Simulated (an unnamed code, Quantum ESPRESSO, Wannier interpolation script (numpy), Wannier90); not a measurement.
# SnP: intrinsic spin Hall effect, part 2 of 2

Aim: the intrinsic spin Hall conductivity of SnP and its change with filling.

Quantum ESPRESSO and Wannier90; PBE, plane waves, spinors with spin–orbit coupling; Wannier interpolation.

So far. Step 2 (SCF on spinors): The run, held to time reversal, converged; its Fermi energy lies at 10.39 eV on this program's zero.

## (7) Check of the interpolation

Level of this step: PBE plane-wave DFT on spinors with spin-orbit coupling, PseudoDojo norm-conserving fully relativistic potentials; Wannier interpolation (Wannier90).

Before any sum the model is held against the path.

w.win

```
(the same file with)
geninterp = true
```

The run is started by

```bash
> OMP_NUM_THREADS=1 postw90.x w > geninterp.out
```

The program printed:

```text
[excerpt: banners, tables of k-points and intermediate centres left out]
                                    SYSTEM
                                    ------
                              Lattice Vectors (Ang)
                    a_1    -1.915500   1.915500   2.981500
                    a_2     1.915500  -1.915500   2.981500
                    a_3     1.915500   1.915500  -2.981500
                   Unit Cell Volume:      43.75817  (Ang^3)
                        Reciprocal-Space Vectors (Ang^-1)
                    b_1     0.000000   1.640090   1.053695
                    b_2     1.640090   0.000000   1.053695
                    b_3     1.640090   1.640090   0.000000
 *----------------------------------------------------------------------------*
 |   Site       Fractional Coordinate          Cartesian Coordinate (Ang)     |
 +----------------------------------------------------------------------------+
 | sn   1   0.00000   0.00000   0.00000   |    0.00000   0.00000   0.00000    |
 | p    1   0.42800   0.42800   0.00000   |   -0.00000   0.00000   2.55216    |
 *----------------------------------------------------------------------------*
 *-------------------------------- POSTW90 -----------------------------------*
 |  Number of Wannier Functions               :                16             |
 |  Number of electrons per state             :                 1             |
 |  Scissor shift applied to conduction bands :             0.000             |
 |  Number of valence bands                   :       not defined             |
 |  Fermi energy (eV)                         :             0.000             |
 |  Output verbosity (1=low, 5=high)          :                 1             |
 |  Timing Level (1=low, 5=high)              :                 1             |
[... cut ...]
 *----------------------------------------------------------------------------*
 *----------------------------------------------------------------------------*
 *------------------------Generic Band Interpolation--------------------------*
 |  Compute Properties at given k-points      :                 T             |
 |  Calculate band gradients                  :                 F             |
 |  Write data into a single file             :                 T             |
 *----------------------------------------------------------------------------*
 *---------------------------------- K-MESH ----------------------------------*
 +----------------------------------------------------------------------------+
 |                    Distance to Nearest-Neighbour Shells                    |
 |                    ------------------------------------                    |
 |          Shell             Distance (Ang^-1)          Multiplicity         |
 |          -----             -----------------          ------------         |
 +----------------------------------------------------------------------------+
 | The b-vectors are chosen automatically                                     |
 | The following shells are used:                       1,  2                 |
 +----------------------------------------------------------------------------+
 |                        Shell   # Nearest-Neighbours                        |
 |                        -----   --------------------                        |
 |                          1               8                                 |
 |                          2               2                                 |
 +----------------------------------------------------------------------------+
 | Completeness relation is fully satisfied [Eq. (B1), PRB 56, 12847 (1997)]  |
 +----------------------------------------------------------------------------+
 |                  b_k Vectors (Ang^-1) and Weights (Ang^2)                  |
 |                  ----------------------------------------                  |
 |            No.         b_k(x)      b_k(y)      b_k(z)        w_b           |
 |            ---        --------------------------------     --------        |
 +----------------------------------------------------------------------------+
 |                           b_k Directions (Ang^-1)                          |
 |                           -----------------------                          |
 |            No.           x           y           z                         |
 |            ---        --------------------------------                     |
 +----------------------------------------------------------------------------+
 Reading restart information from file w.chk :
 written on   at 20:31:05 ... done
 *---------------------------------------------------------------------------*
 |                      Generic Band Interpolation routines                  |
 *---------------------------------------------------------------------------*
 |                                All done.                                  |
 *---------------------------------------------------------------------------*
 *===========================================================================*
 *===========================================================================*
 All done: postw90 exiting
```

Hardware: 1 MPI rank of Arm Neoverse V2, shared host.

Wannier model against the run's bands. The electronic bands at the labelled points (eV, zero at the Fermi level; # counts the bands kept):

```csv
point,#5,#6,#7,#8,#9,#10,#11,#12
Γ,-1.52,-1.52,-1.24,-1.24,3.97,3.97,4.81,4.81
halfway,-2.81,-2.72,-0.55,-0.46,2.86,3.01,3.98,4.09
X,-4.09,-4.09,-3.13,-3.13,1.39,1.40,6.55,6.55
halfway,-4.63,-4.61,-2.04,-2.03,2.18,2.19,4.68,4.68
P,-5.36,-5.31,-0.61,-0.61,2.65,2.65,4.44,4.46
halfway,-2.99,-2.89,-0.74,-0.59,1.56,1.61,4.77,4.91
N,-0.94,-0.93,0.79,0.80,1.60,1.60,2.12,2.12
halfway,-1.38,-1.37,0.52,0.60,2.23,2.35,3.19,3.27
Γ,-1.52,-1.52,-1.24,-1.24,3.97,3.97,4.81,4.81
halfway,-2.33,-2.33,-1.46,-1.46,4.01,4.01,5.17,5.18
M,-3.48,-3.47,-3.42,-3.41,2.38,2.38,7.59,7.59
```

The same for DFT:

```
point     #5     #6     #7     #8    #9   #10   #11   #12
    Γ  -1.52  -1.52  -1.24  -1.24  3.91  3.91  4.47  4.47
    X  -4.08  -4.08  -3.08  -3.08  1.67  1.67  6.51  6.51
    P  -5.28  -5.28  -0.58  -0.58  2.62  2.62  4.49  4.49
    N  -0.96  -0.96   0.62   0.62  1.64  1.64  2.10  2.10
    Γ  -1.52  -1.52  -1.24  -1.24  3.91  3.91  4.47  4.47
    M  -3.41  -3.41  -3.27  -3.27  2.65  2.65  7.62  7.62
```

Numbers from this step:

```
miss along the path near the Fermi energy, r.m.s.  : 0.0676 eV
miss along the path near the Fermi energy, largest : 0.2925 eV
```

## (8) Interpolation on dense meshes

The spin Berry curvature peaks sharply where spin–orbit coupling splits states near the Fermi energy, so the sum is repeated on finer meshes, and a temperature smooths the occupation step.

A script takes Wannier90's subspace and gauge as they are, with no iterations of its own, and reads the exact spin matrices. Pairs of states closer than 0.02 eV are damped in the spin and orbital sums (the key broadening serves the optics alone). Meshes are rounded to multiples of the Wannier mesh, and the results are averaged over the point group, which imposes its zeros and equalities. 

berry.in

```
seed = w
model = wannier90
reduce_mesh = true
fermi_energy = 10.38862
temperature = 300
threads = 2
electrons = 9
meshes = 30 30 30  70 70 70  105 105 105
outer_window = -3.17 18.73
frozen_window = -3.17 13.39
broadening = 0.2
plane = -0.5 -0.0 -0.5  1 0 0  0 0 1
plane_points = 61
node_window = 0.2
node_mesh = 14
```

The run is started by

```bash
> python berry.py berry.in
```

The program printed:

```text
Wannier interpolation of Berry-phase quantities

 bands 26, functions 16, k-points 125 (5 5 5), neighbours 10
 states in the outer window: 16 to 24; frozen: 10 to 14
 subspace: Omega_I = 28.7207 A^2 [...]; least singular value of the projections 2.01e-04; [...]; share on the trial orbitals 0.9692
 total spread 40.1028 A^2
   n      centre (A)                     spread (A^2)
   1    0.0026    0.0291    0.5609     2.3229
   2    0.0011    0.0291    0.5609     2.3228
   3    0.0001    0.0019   -0.8815     2.1462
   4    0.0000    0.0019   -0.8815     2.1461
   5   -0.0042   -0.0028    0.2578     4.0289
   6   -0.0018   -0.0029    0.2578     4.0315
[...]
sums are averaged over 16 operations of the point group (8 with time reversal)
 Fermi level of the model for 9 electrons at 300 K: 10.2792 eV (-109 meV from the typed one)
 model ready after 5 s

 anomalous Hall conductivity at the Fermi level (S/cm)
   mesh            T = 0: yz          zx          xy    |  T: yz          zx          xy       seconds   points summed
   30   30   30          0.0         0.0         0.0  |         0.0         0.0         0.0       7.4     27000
   70   70   70          0.0         0.0         0.0  |         0.0         0.0         0.0       8.3     30500
  105  105  105          0.0         0.0         0.0  |         0.0         0.0         0.0      24.1     90750
 mesh 30 30 30: spin Hall z:xy x:yz y:zx    -465.2      82.1      51.4; orbital   -1059.4    -697.9    -506.9; Nernst   0.000   0.000   0.000
 mesh 70 70 70: spin Hall z:xy x:yz y:zx    -472.3      77.8      40.8; orbital   -1060.0    -698.6    -506.3; Nernst   0.000   0.000   0.000
 mesh 105 105 105: spin Hall z:xy x:yz y:zx    -462.1      73.9      36.7; orbital   -1060.1    -698.6    -506.0; Nernst   0.000   0.000   0.000
 largest part removed by the averaging on the shifted mesh 30 30 30 (noise of model and mesh): ahc 3, shc 198, ohc 6

 at the Fermi level, T = 300 K: states below 9.000, density of states 0.510 /eV a cell
[...]
plasma energies xx yy zz (eV):    8.730    8.730    3.327
[...]
spin Hall conductivity ((hbar/e) S/cm); rows current, columns field
   x         0.0        0.0        0.0
             0.0        0.0       73.9
             0.0      -36.7        0.0
   y         0.0        0.0      -73.9
             0.0        0.0        0.0
            36.7        0.0        0.0
   z         0.0     -462.1        0.0
           462.1        0.0        0.0
             0.0        0.0        0.0
 orbital (atom-centred) Hall conductivity ((hbar/e) S/cm); rows current, columns field
   x         0.0        0.0        0.0
             0.0        0.0     -698.6
             0.0      506.0        0.0
   y         0.0        0.0      698.6
             0.0        0.0        0.0
          -506.0        0.0        0.0
   z         0.0    -1060.1        0.0
          1060.1        0.0        0.0
             0.0        0.0        0.0
 Berry curvature dipole D_ab:   0.0000   0.0192   0.0000  -0.0192   0.0000   0.0000   0.0000   0.0000   0.0000

[...]
curvature map on 61 x 61 points: largest |Omega| x y z (A^2)        6.1       42.9       15.0

 touching points of neighbouring bands within 0.2 eV: 1 found (0 s; the search isn't exhaustive)
    k (fractional)              lower band  E-EF (eV)  Chern number
  -0.1194  -0.1194   0.1194        9       0.070 line or unresolved

 done after 46 s
```

It took 46 s on 2 threads; peak memory 0.17 GiB; 90 s of CPU time.

The model misses the run's bands near the Fermi energy by more than 50 meV r.m.s. or 400 meV, so its sums are not taken as properties.

Numbers from this step:

| Item | Value |
| --- | --- |
| least singular value of the projections | 2.01e-4 |
| miss along the path near the Fermi energy, r.m.s. | 0.0676 eV |
| miss along the path near the Fermi energy, largest | 0.2925 eV |

## (9) Spin Hall conductivity by postw90

postw90 gives one component by its own formula, as a check of size and sign.

w.win

```
(the same file with)
berry = true
berry_task = shc
shc_method = qiao
berry_kmesh = 25 25 25
shc_alpha = 3
shc_beta = 1
shc_gamma = 2
kubo_adpt_smr = false
kubo_smr_fixed_en_width = 0.1
fermi_energy_min = 9.3886
fermi_energy_max = 11.3886
fermi_energy_step = 0.1
```

The run is started by

```bash
> OMP_NUM_THREADS=1 mpirun -n 2 postw90.x w > shc.out
```

The program printed:

```text
[excerpt: banners, tables of k-points and intermediate centres left out]
                                    SYSTEM
                                    ------
                              Lattice Vectors (Ang)
                    a_1    -1.915500   1.915500   2.981500
                    a_2     1.915500  -1.915500   2.981500
                    a_3     1.915500   1.915500  -2.981500
                   Unit Cell Volume:      43.75817  (Ang^3)
                        Reciprocal-Space Vectors (Ang^-1)
                    b_1     0.000000   1.640090   1.053695
                    b_2     1.640090   0.000000   1.053695
                    b_3     1.640090   1.640090   0.000000
 *----------------------------------------------------------------------------*
 |   Site       Fractional Coordinate          Cartesian Coordinate (Ang)     |
 +----------------------------------------------------------------------------+
 | sn   1   0.00000   0.00000   0.00000   |    0.00000   0.00000   0.00000    |
 | p    1   0.42800   0.42800   0.00000   |   -0.00000   0.00000   2.55216    |
 *----------------------------------------------------------------------------*
 *-------------------------------- POSTW90 -----------------------------------*
 |  Number of Wannier Functions               :                16             |
 |  Number of electrons per state             :                 1             |
 |  Scissor shift applied to conduction bands :             0.000             |
 |  Number of valence bands                   :       not defined             |
 |  Fermi energy     :      21 steps from    9.389 to   11.389 eV             |
 |  Output verbosity (1=low, 5=high)          :                 1             |
 |  Timing Level (1=low, 5=high)              :                 1             |
[... cut ...]
 +----------------------------------------------------------------------------+
 | Completeness relation is fully satisfied [Eq. (B1), PRB 56, 12847 (1997)]  |
 +----------------------------------------------------------------------------+
 |                  b_k Vectors (Ang^-1) and Weights (Ang^2)                  |
 |                  ----------------------------------------                  |
 |            No.         b_k(x)      b_k(y)      b_k(z)        w_b           |
 |            ---        --------------------------------     --------        |
 +----------------------------------------------------------------------------+
 |                           b_k Directions (Ang^-1)                          |
 |                           -----------------------                          |
 |            No.           x           y           z                         |
 |            ---        --------------------------------                     |
 +----------------------------------------------------------------------------+
 Reading restart information from file w.chk :
 written on   at 20:31:05 ... done
 Reading overlaps from w.mmn in get_AA_R
 Reading spin matrices from w.spn in get_SS_R : Created
 Reading spin matrices from w.spn in get_SHC_R : Created
 Reading overlaps from w.mmn in get_SHC_R
 Properties calculated in module  b e r r y
   * Spin Hall Conductivity
     Qiao's SHC (Phys.Rev.B 98.214402)
     Fermi energy scan
 Calculation started
   k-points       wall      diff
 Interpolation grid: 25 25 25
 Using fixed smearing
       fixed smearing width    0.100 eV
 Output data files related to Spin Hall conductivity:
   * w-shc-fermiscan.dat
 All done: postw90 exiting
```

T = 0 K, mesh [25, 25, 25]. The spin Hall conductivity, y:zx by shift of the Fermi energy, zero at the Fermi energy typed for the model:

```csv
shift of the Fermi energy (eV),"spin Hall conductivity, y:zx ((hbar/e) S/cm)"
-1.000,56.6
-0.900,46.1
-0.800,50.3
-0.700,24.4
-0.600,52.3
-0.500,47.1
-0.400,55.8
-0.300,49.4
-0.200,57.6
-0.100,62.2
0.000,53.5
0.100,56.4
0.200,58.5
0.300,64.6
0.400,72
0.500,81
0.600,76.2
0.700,106
0.800,169
0.900,163
1.000,193
```

The scan is centred on the Fermi energy typed for the model. At zero temperature and on this coarse mesh it is a rough check.

## (10) What came out

```
Hall conductivities : none obtained
```

**Reading.** No Hall value is taken from this chain: the model missed its limits, as told above.

[Logs and program files are shortened in this print: banners, set-up blocks, solver, clock and traceback lines can be left out without a mark of their own.]

[Logs are printed without paths, hosts, clocks, repeated set-up lines and the standing remarks that a program may print on its own settings, such as how far it seeks lower states.]

[Hosts, paths, dates, database ids (printed as entryN), source tags and the programs' standing remarks are cut or masked in the printed files.]

[Where a cell is said to come from a database of computed structures, the database is the Materials Project.]

[Lattice constants of own cells that a recipe calls measured were typed without a cited source.]

[This study's Quantum ESPRESSO runs used version 7.5.]
